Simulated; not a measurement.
## What other settings do to the phonons of CsYbF3 (Pm-3m)

Wanted: the effect of changed and faulty phonon settings on CsYbF3 (Pm-3m).

Program: an electronic-structure code. Level of theory: DFT PBEsol+U, scalar-relativistic, plane waves, PAW. Results are calculated unless marked as measured.

This is a report of a sequence of runs, with most program output left out.

### Step 1. Starting point

Symmetry: Pm-3m, No. 221, cubic system. Conventional cell: a = 4.582 Å, b = 4.582 Å, c = 4.582 Å, α = 90.00°, β = 90.00°, γ = 90.00°. Cs has 12 F at 3.24 Å nearest. Nearest to Yb lie 6 F at 2.29 Å. Nearest to F lie 2 Yb at 2.29 Å and 4 Cs at 3.24 Å. Farther neighbours and most contacts between anions are not listed.

### Step 2. Linear response at the zone centre

The cell comes from relaxations at this level that are not shown. The zone centre comes first: it holds the modes that light can see, as far as symmetry allows. The response to a homogeneous field gives the Born charges and the dielectric tensor.

File input.yaml:

```yaml
crystal:
  lattice:
    - [4.5824617149, 0.0, 0.0]
    - [0.0, 4.5824617149, 0.0]
    - [0.0, 0.0, 4.5824617149]
  atoms:
    - { symbol: Cs, position: [0.0, 0.0, 0.0] }
    - { symbol: Yb, position: [0.5, 0.5, 0.5] }
    - { symbol: F, position: [0.0, 0.5, 0.5] }
    - { symbol: F, position: [0.5, 0.5, 0.0] }
    - { symbol: F, position: [0.5, 0.0, 0.5] }
kpoints:
  mp_grid: { grid: [8, 8, 8] }
hamiltonian:
  xc: pbesol
  hubbard: { sites: [{ species: Yb, l: f, u_eff: 6.0 }] }
scf:
  occupations: { method: fixed }
  convergence: { dr2_threshold: 1.0e-10 }
output:
  eigenvalues: true
phonons:
  method: dfpt
  dielectric: true
  rigid_motions: translations
```

Launch:

```console
$ dft run input.yaml --threads 4 --pin off --max-ram 14336MiB --backend cpu --events-out ev --progress --plain --runs-dir out
```

Run time: 2 min. Hardware: 4 threads of Arm Neoverse V1, shared host; peak memory 2.9 GiB.

This step gave:

```yaml
gap_on_the_k_mesh: 1.736 eV
volume_per_atom: 19.25 Å³
sum_rule_residual_before_enforcement: 8.47e-4 eV/Å²
miss_of_the_charge_sum_rule: 2.00e-4 e
estimated_error_of_the_dielectric_tensor: 0.005235
estimated_error_of_the_born_charges: 0.02492 e
point_group: m-3m
highest_optical_mode_at_the_zone_centre_no_lo_to_term: 335.1 cm⁻¹
lowest_optical_zone_centre_mode: 58.05 cm⁻¹
mean_high_frequency_dielectric_constant: 2.549
largest_born_charge_third_of_the_trace: 2.461 e
mean_static_dielectric_constant: 14.24
top_of_the_zone_centre_spectrum_with_the_field: 393.1 cm⁻¹
```

Without the LO-TO term. Patterns of degenerate modes are one choice out of their space. Modes at Γ, with each element's share of the kinetic energy:

```
mode  frequency (cm⁻¹)  symmetry  Cs %  Yb %  F %
   1               0.0  acoustic    37    48   16
   2               0.0  acoustic    37    48   16
   3               0.0  acoustic    37    48   16
   4              58.0       T1u    62    22   16
   5              58.0       T1u    62    22   16
   6              58.0       T1u    62    22   16
   7              86.2       T2u     0     0  100
   8              86.2       T2u     0     0  100
   9              86.2       T2u     0     0  100
  10             112.2       T1u     1    25   74
  11             112.2       T1u     1    25   74
  12             112.2       T1u     1    25   74
  13             335.1       T1u     0     6   94
  14             335.1       T1u     0     6   94
  15             335.1       T1u     0     6   94
```

Displacements in mode 5 (58.0 cm⁻¹), the largest set to 1:
```
Cs1  1.00  0.15  0.31
Yb2 -0.52 -0.08 -0.16
F3  -0.55 -0.13 -0.27
F4  -0.87 -0.13 -0.17
F5  -0.87 -0.08 -0.27
```

Displacements in mode 12 (112.2 cm⁻¹), the largest set to 1:
```
Cs1  0.07  0.00  0.00
Yb2 -0.27  0.01  0.01
F3  -0.01 -0.05 -0.04
F4   1.00 -0.05  0.00
F5   1.00  0.00 -0.04
```

Before it was imposed, the acoustic sum rule was missed by 8.5e-4 eV/Å² and the charge sum rule by 2.0e-4 e. Small misses are needed for a sound result but don't prove that mesh and cutoff are converged. The lowest optical mode is real, 58.0 cm⁻¹.

### Step 3. Phonons on a q mesh

Stability and thermal properties need the whole zone. Linear response on a 4×4×4 q mesh gives force constants as far as a supercell of that size would, and the tensors from the zone-centre run are typed in so that the long-range dipole term is interpolated apart.

input.yaml, the sections that differ from step 2:

```yaml
phonons:
  method: dfpt
  qmesh: [4, 4, 4]
  temperatures: { t_max: 1000, t_step: 50 }
  qpath:
    path:
      - [[0.0, 0.0, 0.0], [0.0, 0.5, 0.0], [0.5, 0.5, 0.0], [0.0, 0.0, 0.0], [0.5, 0.5, 0.5], [0.0, 0.5, 0.0]]
      - [[0.5, 0.5, 0.5], [0.5, 0.5, 0.0]]
    npoints: 10
  non_analytic_term:
    high_frequency_dielectric_tensor: [[2.5491, 0.0, 0.0], [0.0, 2.5491, 0.0], [0.0, 0.0, 2.5491]]
    born_effective_charges:
      - { species: Cs, tensor: [[1.3606, 0.0, 0.0], [0.0, 1.3606, 0.0], [0.0, 0.0, 1.3606]] }
      - { species: Yb, tensor: [[2.4614, 0.0, 0.0], [0.0, 2.4614, 0.0], [0.0, 0.0, 2.4614]] }
      - { species: F, tensor: [[-1.8131, 0.0, 0.0], [0.0, -1.0044, 0.0], [0.0, 0.0, -1.0044]] }
      - { species: F, tensor: [[-1.0044, 0.0, 0.0], [0.0, -1.0044, 0.0], [0.0, 0.0, -1.8131]] }
      - { species: F, tensor: [[-1.0044, 0.0, 0.0], [0.0, -1.8131, 0.0], [0.0, 0.0, -1.0044]] }
    source: "zone-centre run at this cell"
# crystal, kpoints, hamiltonian, scf, output: as in step 2
```

Elapsed: 35 min, on 4 threads; peak memory 6.2 GiB; 2.2 h of CPU time.

This step gave:

```yaml
sum_rule_residual_before_enforcement: 8.45e-4 eV/Å²
lowest_frequency_on_the_path: 0 cm⁻¹
highest_frequency_on_the_path_or_at_a_solved_wavevector: 453.4 cm⁻¹
mean_frequency: 150.5 cm⁻¹
debye_temperature_second_moment: 357 K
logarithmic_mean_frequency: 113.3 cm⁻¹
lowest_mode_on_the_q_mesh_acoustic_modes_at_gamma_apart: 22.31 cm⁻¹
zero_point_energy_per_atom: 27.98 meV
heat_capacity_at_300_k: 23.38 J/(mol atoms K)
vibrational_entropy_at_300_k: 40.99 J/(mol atoms K)
edges_of_the_widest_gap_between_branches_on_path_and_mesh: 203.6, 332.5 cm⁻¹
```

Frequencies (cm⁻¹) solved at each irreducible wavevector; negative means imaginary. Frequencies by wavevector, by row:

```
q in reciprocal lattice units  star  mode 1  mode 2  mode 3  mode 4  mode 13  mode 14  mode 15
                        0 0 0     1       0       0       0      58    335.1    335.1    335.1
                     0 0 0.25     6      28      28    56.1    56.1    334.5    334.5    404.7
                     0 0 -0.5     3    46.4    46.4    46.4    46.4      334      334      415
                  0 0.25 0.25    12      38    43.9    56.5    58.1    333.9    350.2    415.5
                  0 0.25 -0.5    12    45.8    47.8    54.7    57.4    333.2    354.6    426.6
                  0 -0.5 -0.5     3    34.5    45.1    48.9    48.9    332.5    364.7      439
               0.25 0.25 0.25     8      47      47    53.3    63.5    349.9    349.9    425.6
               0.25 0.25 -0.5    12    47.5    49.6    52.9    56.2    349.6    356.8      436
               0.25 -0.5 -0.5     6    29.1      50    51.1    51.1    352.1    364.6    445.9
               -0.5 -0.5 -0.5     1    22.3    22.3    22.3    54.3    364.4    364.4    453.4
```

Symmetry leaves 10 wavevectors to solve. The lowest mode among them, the acoustic zeros apart, lies at q = (-0.5, -0.5, -0.5) and is real, 22.3 cm⁻¹.

### Step 4. Test: three SCF iterations

The change under test: three SCF iterations. The ground state may not be reached. Against the base run the input also has no typed dielectric and Born tensors and no q mesh.

input.yaml, the sections that differ from step 3:

```yaml
scf:
  occupations: { method: fixed }
  convergence: { dr2_threshold: 1.0e-10 }
  max_iter: 3
phonons:
  method: dfpt
# crystal, kpoints, hamiltonian, output: as in step 3
```

The job ended after 12 s (4 threads; peak memory 0.85 GiB).

The program's message: “did not converge after 3 iterations: dr2 = 7.70e-1 (threshold 1.00e-10), under the density mixer `msr1`, which `scf.mixing.algorithm: auto` chose by the deck's other keys (type `scf.mixing.algorithm: …”

The fault put into the input: too few SCF iterations.

### Step 5. Test: Gaussian smearing 0.01 eV

The change under test: Gaussian smearing 0.01 eV. Smearing changes how the states near the Fermi level or the gap screen a displacement. Against the base run the input also has a 2×2×2 q mesh and no typed dielectric and Born tensors.

input.yaml, the sections that differ from step 4:

```yaml
scf:
  occupations: { method: gaussian, width: 0.01 }
  convergence: { dr2_threshold: 1.0e-10 }
phonons:
  method: dfpt
  qmesh: [2, 2, 2]
  temperatures: { t_max: 1000, t_step: 50 }
  qpath:
    path:
      - [[0.0, 0.0, 0.0], [0.0, 0.5, 0.0], [0.5, 0.5, 0.0], [0.0, 0.0, 0.0], [0.5, 0.5, 0.5], [0.0, 0.5, 0.0]]
      - [[0.5, 0.5, 0.5], [0.5, 0.5, 0.0]]
    npoints: 10
# crystal, kpoints, hamiltonian, output: as in step 4
```

It took 6.9 min on 4 threads; peak memory 4 GiB; 25 min of CPU time.

Numbers from this step:

```yaml
sum_rule_residual_before_enforcement: 8.42e-4 eV/Å²
miss_of_the_charge_sum_rule: 3.90e-6 e
mean_frequency: 150.3 cm⁻¹
debye_temperature_second_moment: 356 K
logarithmic_mean_frequency: 113.5 cm⁻¹
zero_point_energy_per_atom: 27.94 meV
heat_capacity_at_300_k: 23.39 J/(mol atoms K)
vibrational_entropy_at_300_k: 40.94 J/(mol atoms K)
```

Frequencies (cm⁻¹) solved at each irreducible wavevector; negative means imaginary. Frequencies by wavevector, by row:

```
q in reciprocal lattice units  star  mode 1  mode 2  mode 3  mode 4  mode 13  mode 14  mode 15
                        0 0 0     1       0       0       0      58    335.1    335.1    335.1
                     0 0 -0.5     3    46.4    46.4    46.4    46.4      334      334      415
                  0 -0.5 -0.5     3    34.5    45.1    48.9    48.9    332.5    364.7      439
               -0.5 -0.5 -0.5     1    22.3    22.3    22.3    54.3    364.4    364.4    453.4
```

Without the LO-TO term. Patterns of degenerate modes are one choice out of their space. Modes at Γ, with each element's share of the kinetic energy:

(Unchanged from step 2.)

With Gaussian smearing 0.01 eV the modes at Γ move by less than 0.1 cm⁻¹. The gap is many times the width, so the smearing changes the occupations by next to nothing.

### Step 6. Test: a typed displacement of 0.03 Å

The change under test: a typed displacement of 0.03 Å. A short step drowns in force noise and a long one picks up anharmonic terms. Against the base run the input also has finite displacements, to which this key belongs, in place of linear response, in the unit cell and no typed dielectric and Born tensors.

input.yaml, the sections that differ from step 5:

```yaml
scf:
  occupations: { method: fixed }
phonons:
  method: fd
  supercell: [1, 1, 1]
  amplitude: 0.03
# crystal, kpoints, hamiltonian, output: as in step 5
```

It took 34 s on 4 threads; peak memory 0.89 GiB.

This step gave:

* sum-rule residual before enforcement: 0.001688 eV/Å²
* highest optical mode at the zone centre (no LO-TO term): 335.2 cm⁻¹
* lowest optical zone-centre mode: 58.12 cm⁻¹

Without the LO-TO term. Patterns of degenerate modes are one choice out of their space. The modes at Γ (shares of kinetic energy by element, %):

```
mode  frequency (cm⁻¹)  symmetry  Cs %  Yb %  F %
   1               0.0  acoustic    37    48   16
   2               0.0  acoustic    37    48   16
   3               0.0  acoustic    37    48   16
   4              58.1       T1u    62    22   16
   5              58.1       T1u    62    22   16
   6              58.1       T1u    62    22   16
   7              86.1       T2u     0     0  100
   8              86.1       T2u     0     0  100
   9              86.1       T2u     0     0  100
  10             112.1       T1u     1    25   74
  11             112.1       T1u     1    25   74
  12             112.1       T1u     1    25   74
  13             335.2       T1u     0     6   94
  14             335.2       T1u     0     6   94
  15             335.2       T1u     0     6   94
```

With finite displacements and a typed displacement of 0.03 Å in place of linear response, the modes at Γ move by up to 0.1 cm⁻¹.

### Step 7. What came out

* highest optical mode at the zone centre (no LO-TO term), base: 335 cm⁻¹
* lowest optical zone-centre mode, base: 58.0 cm⁻¹
* highest optical mode at the zone centre (no LO-TO term), Gaussian smearing 0.01 eV: 335 cm⁻¹
* lowest optical zone-centre mode, Gaussian smearing 0.01 eV: 58.0 cm⁻¹
* highest optical mode at the zone centre (no LO-TO term), a typed displacement of 0.03 Å: 335 cm⁻¹
* lowest optical zone-centre mode, a typed displacement of 0.03 Å: 58.1 cm⁻¹

In words: With three SCF iterations the run did not converge: too few SCF iterations. With Gaussian smearing 0.01 eV the modes at Γ move by less than 0.1 cm⁻¹. The gap is many times the width, so the smearing changes the occupations by next to nothing. With finite displacements and a typed displacement of 0.03 Å in place of linear response, the modes at Γ move by up to 0.1 cm⁻¹. Spin-orbit coupling is left out, which can matter for the heavy elements here. These are harmonic frequencies at zero temperature: anharmonic shifts, linewidths and thermal expansion are left out.

[Logs are printed without paths, hosts, clocks, repeated set-up lines and the standing remarks that a program may print on its own settings, such as how far it seeks lower states.]

[Hosts, paths, dates, database ids (printed as entryN), source tags and the programs' standing remarks are cut or masked in the printed files.]
